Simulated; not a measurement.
# Calculated records

## Angle-resolved view of the (001) face of SrAlSi (slab Sr3Al4Si4)

The cell holds 11 atoms: 4 Al, 4 Si and 3 Sr. Its edges and angles: a = 4.250 Å, b = 4.250 Å, c = 28.338 Å, α = 90.0°, β = 90.0°, γ = 120.0°. It derives from SrAlSi. How the cell was made: not stoichiometric; both faces alike.; then relaxed. Regions: L1, 2 atoms (1 Al and 1 Si); L2, 1 atom (1 Sr); L3, 2 atoms (1 Si and 1 Al); mid, 1 atom (1 Sr); rest, 5 atoms (2 Al, 2 Si and 1 Sr). Vacuum lies along c.

```xyz
11
Lattice="4.2498 0.0000 0.0000 -2.1249 3.6804 0.0000 0.0000 0.0000 28.3385" Properties=species:S:1:pos:R:3
Al    0.0000    2.4536   21.4437
Si    2.1249    1.2268   21.1342
Sr    0.0000    0.0000   18.9856
Al    0.0000    2.4536   16.5590
Si    2.1249    1.2268   16.5590
Sr    0.0000    0.0000   14.1692
Al    0.0000    2.4536   11.7795
Si    2.1249    1.2268   11.7795
Sr    0.0000    0.0000    9.3529
Al    0.0000    2.4536    6.8948
Si    2.1249    1.2268    7.2043
```

```
method                 : DFT, PBEsol, plane-wave PAW, default files, scalar-relativistic
program                : unnamed code
settings of one run    : cutoff 420 eV, 12×12×1 k-mesh, Fermi-Dirac occupations, smearing width 0.05 eV, photon energies (21.2, 40.8, 1486.7, 5950) eV, gaussian fwhm 0.35 eV, lorentzian fwhm at zero 0.05 eV, lorentzian slope 0.05 eV per eV, sample temperature 300 K, light unpolarised, analyser angle 60 deg from the beam (unpolarised) or the polarisation (linear), emission gaussian fwhm 0.8 eV, DOS method Gaussian, spectral half width 0.15 eV, supercell matrix ([1, 0, 0], [0, 1, 0], [0, 0, 1]), paw
cost                   : 4 runs, 6.1 min in all on 2 threads of Arm Neoverse V1, shared host (the runs of this entry)
notes                  : The program’s warnings: gradients without spin orbit and xc potential rough in thin density. At 1486.7 eV the valence spectrum has its highest listed peaks within 13 eV at 1.7 eV (Si 3p), 2.5 eV (mixed, Si 3p leading), 3.4 eV (mixed, Al 3s leading), 4.8 eV (Al 3s) and 8.0 eV (Si 3s), and the deeper Sr 4p line at 17.2 eV is higher still (without the spin–orbit splitting that a measurement shows).
work function          : 4.59 eV
states held at the top : -0.25 eV at K (46 % on each face); -0.29 eV at K (47 % on each face); -0.39 eV at Γ (48 % on each face); -0.40 eV at Γ (49 % on each face)
```

The Fermi level of the (001) face of SrAlSi (slab Sr3Al4Si4) lies 4.59 eV below the vacuum. 13 levels of weight over 0.3 between −3.0 and 2.3 eV at the labelled points keep to the outer layers (over 36 % in the top region, under 6 % in the middle), as surface states do (in so thin a slab a quantum-well level with a node in the middle can look the same); of these the nearest to the zero is at -0.25 eV (K).

[Logs are printed without paths, hosts, clocks, repeated set-up lines and the standing remarks that a program may print on its own settings, such as how far it seeks lower states.]

[Hosts, paths, dates, database ids (printed as entryN), source tags and the programs' standing remarks are cut or masked in the printed files.]

[Maps of the electrostatic potential energy from the program leave out the sawtooth potential of an applied field or a dipole correction, so their vacuum need not be flat; work functions include it.]
